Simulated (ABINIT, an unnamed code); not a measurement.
# BN (P6_3/mmc): G0W0 with ABINIT, start to end, part 3 of 3

Wanted: ground state, empty states, screening and self-energy for BN (P6_3/mmc).

ABINIT 10.8.3.22 (patched build); PBE and many-body steps on it, plane waves. Known limits of the many-body steps: not at the basis limit; coarse k mesh.

So far. Step 3 (Bands along the symmetry lines): The gap is 4.298 eV, −0.141 eV from the run before at this level. Step 4 (Empty states on the mesh, 3×3×2 mesh, 72 bands): On this mesh the gap is 4.687 eV. The earlier step found 4.438 eV, so this mesh misses an edge.

The database entry behind the starting cell differs from later determinations by our own check (about 0.3 % short, minor phase), so it need not match the best structure at ambient conditions.

**5. Screening, 3×3×2 mesh, 66 bands, screening to 176.9 eV**

The RPA dielectric matrix is built and inverted for each q.

This step: RPA screening on PBE, plane waves, norm-conserving pseudopotentials.

Input file run.abi:

```
acell 3*1.0 Angstrom
rprim 
  2.498240000029 -0.000000000007 0.000000000000
  -1.249120000009 2.163539304779 0.000000000000
  0.000000000000 0.000000000000 6.635700000000
ntypat 2
znucl 5 7
natom 4
typat 1 1 2 2
xred 
  0.333333333333 0.666666666667 0.250000000000
  0.666666666667 0.333333333333 0.750000000000
  0.333333333333 0.666666666667 0.750000000000
  0.666666666667 0.333333333333 0.250000000000
pp_dirpath "pseudos"
pseudos "B.upf, N.upf"
ecut 36
ngkpt 3 3 2
nshiftk 1
shiftk 0 0 0
kptopt 1
chksymbreak 0
istwfk *1
occopt 1
irdwfk 1
optdriver 3
nband 66
ecuteps 6.5
inclvkb 2
awtr 1
symchi 1
indata_prefix "in"
outdata_prefix "out"
tmpdata_prefix "tmp"
```

Command:

```sh
> abinit run.abi > log
```

Numbers of over 12 decimals in the logs are rounded to 6 here.

The log of the run:

```text
.Version 10.8.3.22 of ABINIT. v10.8.2 released Aug 2026.

 Symmetries : space group P6_3/m m c (#194); Bravais hP (primitive hexag.)
[... echo of the input left out ...]
== DATASET  1 ==================================================================
-   mpi_nproc: 1, omp_nthreads: -1 (-1 if OMP is not activated)

--- !DatasetInfo
iteration_state: {dtset: 1, }
dimensions: {natom: 4, nkpt: 6, mband: 66, nsppol: 1, nspinor: 1, nspden: 1, mpw: 2505, }
cutoff_energies: {ecut:  36.0, pawecutdg:  -1.0, }
electrons: {nelect:   1.60000000E+01, charge:   0.00000000E+00, occopt:   1.00000000E+00, tsmear:   1.00000000E-02, }

 SCREENING: Calculation of the susceptibility and dielectric matrices

 Based on a program developped by R.W. Godby, V. Olevano, G. Onida, and L. Reining.
 Incorporated in ABINIT by V. Olevano, G.-M. Rignanese, and M. Torrent.
.Using double precision arithmetic ; gwpc =  8

[... cell and pseudopotentials left out ...]
--------------------------------------------------------------------------------

 ==== K-mesh for the wavefunctions ====
 Number of points in the irreducible wedge :     6
[... list of points left out ...]
 Together with 24 symmetry operations and time-reversal symmetry
 yields    18 points in the full Brillouin Zone.

 ==== Q-mesh for the screening function ====
 Number of points in the irreducible wedge :     6
[... list of points left out ...]
 Together with 24 symmetry operations and time-reversal symmetry
 yields    18 points in the full Brillouin Zone.

 setmesh: FFT mesh size selected  =    15x   15x   48
          total number of points  =        10800

 vcoul_init : cutoff-mode = AUXILIARY_FUNCTION
 q-points for optical limit:   1
     1)      0.000010    0.000020    0.000030

- screening: taking advantage of time-reversal symmetry
- Maximum band index for partially occupied states nbvw = 8
- Remaining bands to be divided among processors   nbcw = 58
- Number of bands treated by each node ~58

 Number of electrons calculated from density =   16.0000; Expected =   16.0000
 average of density, n =  0.066106
 r_s =    1.5342
 omega_plasma =   24.8013 [eV]

 calculating chi0 at frequencies [eV] :
  1    0.000000E+00    0.000000E+00
  2    0.000000E+00    2.480130E+01

--------------------------------------------------------------------------------
  q-point number  1        q = ( 0.000000, 0.000000, 0.000000) [r.l.u.]
--------------------------------------------------------------------------------
[... chi0 elements left out ...]
 For q-point:  0.000010 0.000020 0.000030
  dielectric constant =   4.7259
  dielectric constant without local fields =   5.0915

  Average fulfillment of the sum rule on Im[epsilon] for q-point    1 :     75.18  [%]
[... wings left out ...]
  q-point number  2        q = ( 0.333333, 0.000000, 0.000000) [r.l.u.]
--------------------------------------------------------------------------------
[... chi0 elements left out ...]
  Average fulfillment of the sum rule on Im[epsilon] for q-point    2 :     77.32  [%]

 [... 4 further q-points ...]
```

This step gave:

```yaml
eps_infinity_with_local_fields_on_this_mesh_along_the_program_s_q_direction: 4.726
the_same_without_local_fields: 5.091
plasma_frequency: 24.80 eV
plane_waves_in_the_screening_matrix: 189
```

Local fields lower ε∞ by 7 %. On a Γ-centred mesh this coarse the value itself is usually too large, while a short band sum pulls it down.

**6. Self-energy, 3×3×2 mesh, 66 bands, screening to 176.9 eV**

The self-energy is evaluated for the states that the input lists, and the levels follow from it, in one-shot runs by the linearised quasiparticle equation.

This step: G0W0 on PBE, plane waves, norm-conserving pseudopotentials.

run.abi, as its differences from that of step 5:

```diff
@@ -25,8 +25,17 @@
 irdwfk 1
-optdriver 3
+optdriver 4
 nband 66
+gwcalctyp 0
+ecutsigx 36
+symsigma 1
+nkptgw 2
+kptgw 
+  0.3333333333 0.3333333333 0.5000000000
+  0.0000000000 0.0000000000 0.0000000000
+bdgw 
+  7 10
+  7 10
 ecuteps 6.5
-inclvkb 2
-awtr 1
-symchi 1
+irdscr 1
+ppmodel 1
 indata_prefix "in"
```

Command:

```sh
> abinit run.abi > log
```

The log of the run:

```text
.Version 10.8.3.22 of ABINIT. v10.8.2 released Aug 2026.

 Symmetries : space group P6_3/m m c (#194); Bravais hP (primitive hexag.)
[... echo of the input left out ...]
== DATASET  1 ==================================================================
-   mpi_nproc: 1, omp_nthreads: -1 (-1 if OMP is not activated)

--- !DatasetInfo
iteration_state: {dtset: 1, }
dimensions: {natom: 4, nkpt: 6, mband: 66, nsppol: 1, nspinor: 1, nspden: 1, mpw: 2505, }
cutoff_energies: {ecut:  36.0, pawecutdg:  -1.0, }
electrons: {nelect:   1.60000000E+01, charge:   0.00000000E+00, occopt:   1.00000000E+00, tsmear:   1.00000000E-02, }

 SIGMA: Calculation of the GW corrections

 Based on a program developped by R.W. Godby, V. Olevano, G. Onida, and L. Reining.
 Incorporated in ABINIT by V. Olevano, G.-M. Rignanese, and M. Torrent.
.Using double precision arithmetic ; gwpc =  8

[... cell and pseudopotentials left out ...]
--------------------------------------------------------------------------------

 ==== K-mesh for the wavefunctions ====
 Number of points in the irreducible wedge :     6
[... list of points left out ...]
 Together with 24 symmetry operations and time-reversal symmetry
 yields    18 points in the full Brillouin Zone.

 ==== Q-mesh for screening function ====
 Number of points in the irreducible wedge :     6
[... list of points left out ...]
 Together with 24 symmetry operations and time-reversal symmetry
 yields    18 points in the full Brillouin Zone.

 vcoul_init : cutoff-mode = AUXILIARY_FUNCTION
 q-points for optical limit:   1
     1)      0.000010    0.000020    0.000030
 setmesh: FFT mesh size selected  =    24x   24x   72
          total number of points  =        41472

 Number of electrons calculated from density =   16.0000; Expected =   16.0000
 average of density, n =  0.066106
 r_s =    1.5342
 omega_plasma =   24.8013 [eV]

 === KS Band Gaps ===
  >>>> For spin  1
   Minimum direct gap =   4.6865 [eV], located at k-point      :   0.3333  0.3333  0.5000
   Fundamental gap    =   4.6865 [eV], Top of valence bands at :   0.3333  0.3333  0.5000
                                       Bottom of conduction at :   0.3333  0.3333  0.5000
 SIGMA fundamental parameters:
 PLASMON POLE MODEL  1
 number of plane-waves for SigmaX                 2481
 number of plane-waves for SigmaC and W            189
 number of plane-waves for wavefunctions          2481
 number of bands                                    66
 number of independent spin polarizations            1
 number of spinorial components                      1
 number of k-points in IBZ                           6
 number of q-points in IBZ                           6
 number of symmetry operations                      24
 number of k-points in BZ                           18
 number of q-points in BZ                           18
 number of frequencies for dSigma/dE                 9
 frequency step for dSigma/dE [eV]                0.25
 number of omega for Sigma on real axis              0
 max omega for Sigma on real axis  [eV]           0.00
 zcut for avoiding poles [eV]                     0.10

 EPSILON^-1 parameters (SCR file):
 dimension of the eps^-1 matrix on file            189
 dimension of the eps^-1 matrix used               189
 number of plane-waves for wavefunctions          2481
 number of bands                                    66
 number of q-points in IBZ                           6
 number of frequencies                               2
 number of real frequencies                          1
 number of imag frequencies                          1

 matrix elements of self-energy operator (all in [eV])

 Perturbative Calculation

--- !SelfEnergy_ee
iteration_state: {dtset: 1, }
kpoint     : [   0.333,    0.333,    0.500, ]
spin       : 1
KS_gap     :    4.686
QP_gap     :    6.234
Delta_QP_KS:    1.548
data: !SigmaeeData |
     Band     E0 <VxcDFT>   SigX SigC(E0)      Z dSigC/dE  Sig(E)    E-E0       E
        7   2.846 -16.653 -19.445   2.569   0.813  -0.231 -16.834  -0.181   2.665
        8   2.846 -16.653 -19.445   2.569   0.813  -0.231 -16.834  -0.181   2.665
        9   7.533 -10.898  -5.334  -3.938   0.841  -0.189  -9.530   1.367   8.900
       10   7.533 -10.898  -5.334  -3.938   0.841  -0.189  -9.530   1.367   8.900

--- !SelfEnergy_ee
iteration_state: {dtset: 1, }
kpoint     : [   0.000,    0.000,    0.000, ]
spin       : 1
KS_gap     :    6.597
QP_gap     :    7.673
Delta_QP_KS:    1.076
data: !SigmaeeData |
     Band     E0 <VxcDFT>   SigX SigC(E0)      Z dSigC/dE  Sig(E)    E-E0       E
        7   1.549 -18.475 -22.332   3.304   0.819  -0.221 -18.928  -0.453   1.096
        8   1.549 -18.475 -22.332   3.304   0.819  -0.221 -18.928  -0.453   1.096
        9   8.146  -8.633  -4.490  -3.421   0.863  -0.159  -8.009   0.623   8.769
       10  13.178 -13.714  -7.123  -4.332   0.818  -0.223 -11.867   1.847  15.025

== END DATASET(S) ==============================================================
================================================================================

 -outvars: echo values of variables after computation  --------
           etotal      0.0000000000E+00
            nband          66
             nkpt           6
          spgroup         194
 [... the other variables as echoed above ...]

 Calculation completed.
```

This step gave:

- G0W0 gap on the points computed: 6.104 eV
- starting gap on the mesh: 4.687 eV
- k of the valence top: 0.3333, 0.3333, 0.5
- k of the conduction bottom: 0, 0, 0
- Z at the valence top: 0.813
- Z at the conduction bottom: 0.863
- least direct G0W0 gap on the computed points: 6.235 eV

The gap on the mesh goes from 4.69 eV to 6.10 eV, a correction of +1.42 eV. The start differs from the 4.44 eV found before because the two sample other k points.

Limits: finite bands, cutoff and mesh; coarse k mesh. v1 is the top filled band, c1 the lowest empty one. The levels before and after the correction (eV, zero at the valence-band top of each column):

|  | conduction bottom | valence top |
| --- | --- | --- |
| Kohn-Sham | 4.69 | 0.00 |
| G0W0 | 6.10 | 0.00 |

|  | level | energy (eV) |
| --- | --- | --- |
| Kohn-Sham | (0.333 0.333 0.5) v2-v1 | 0.000 |
| Kohn-Sham | (0.333 0.333 0.5) c1-c2 | 4.687 |
| Kohn-Sham | Γ v2-v1 | -1.297 |
| Kohn-Sham | Γ c1 | 5.299 |
| Kohn-Sham | Γ c2 | 10.332 |
| G0W0 | (0.333 0.333 0.5) v2-v1 | 0.000 |
| G0W0 | (0.333 0.333 0.5) c1-c2 | 6.235 |
| G0W0 | Γ v2-v1 | -1.569 |
| G0W0 | Γ c1 | 6.104 |
| G0W0 | Γ c2 | 12.360 |

**8. What came out**

```yaml
pbe_gap: 4.30 eV, indirect
g0w0_gap_on_the_mesh: 6.10 eV
g0w0_gap_over_the_zone_rigid_shift: 5.72 eV
gw_settings: 3×3×2 mesh, 66 bands, screening to 176.9 eV, Godby-Needs plasmon pole
known_limits: not at the basis limit; coarse k mesh
```

What this shows: G0W0 moves the gap on the mesh from 4.69 eV to 6.10 eV (+1.42 eV), with Z of 0.81 and 0.86 at the edges. The mesh misses the band edges by 0.39 eV in all; a rigid shift gives 5.72 eV for the zone. Local fields lower the RPA ε∞ on this mesh from 5.09 to 4.73; a Γ-centred mesh this coarse tends to raise both, most where the direct gap is narrow, while a short band sum lowers them. Only 2 of the mesh's irreducible points were corrected, so a valley elsewhere could overtake. Bands and cutoff are finite, so the gap is not at the basis limit. The miss can reach some tenths of an eV and take either sign; the mesh is an error of its own. In the G0W0 run levels were corrected at 2 k points alone, so a gap called «on the mesh» is the least over those, and an edge elsewhere would be missed. A denser mesh or path gives a starting gap of 4.30 eV: the GW mesh misses a band edge, so its gaps are not the fundamental one. The 3×3×2 mesh is coarse for this cell, which bears on the long-range parts of exchange and screening.

[Paths, hosts, dates, memory and timing lines, banners, echoed tables and standing remarks are left out of the program output.]

[Logs are printed without paths, hosts, clocks, repeated set-up lines and the standing remarks that a program may print on its own settings, such as how far it seeks lower states.]

[Runs of the session that timed out or met a known fault of the program may be left out.]

[Hosts, paths, dates, database ids (printed as entryN), source tags and the programs' standing remarks are cut or masked in the printed files.]

[G0W0 gaps are taken among the corrected bands and points alone; a level outside them can change the order at an edge.]

[Where the unnamed code stands beside ABINIT at settings called matched, ABINIT's density can come from a denser mesh and the files from another edition; pairs whose starting gaps differed by over 0.03 eV were left out, so agreement reads better than it is.]
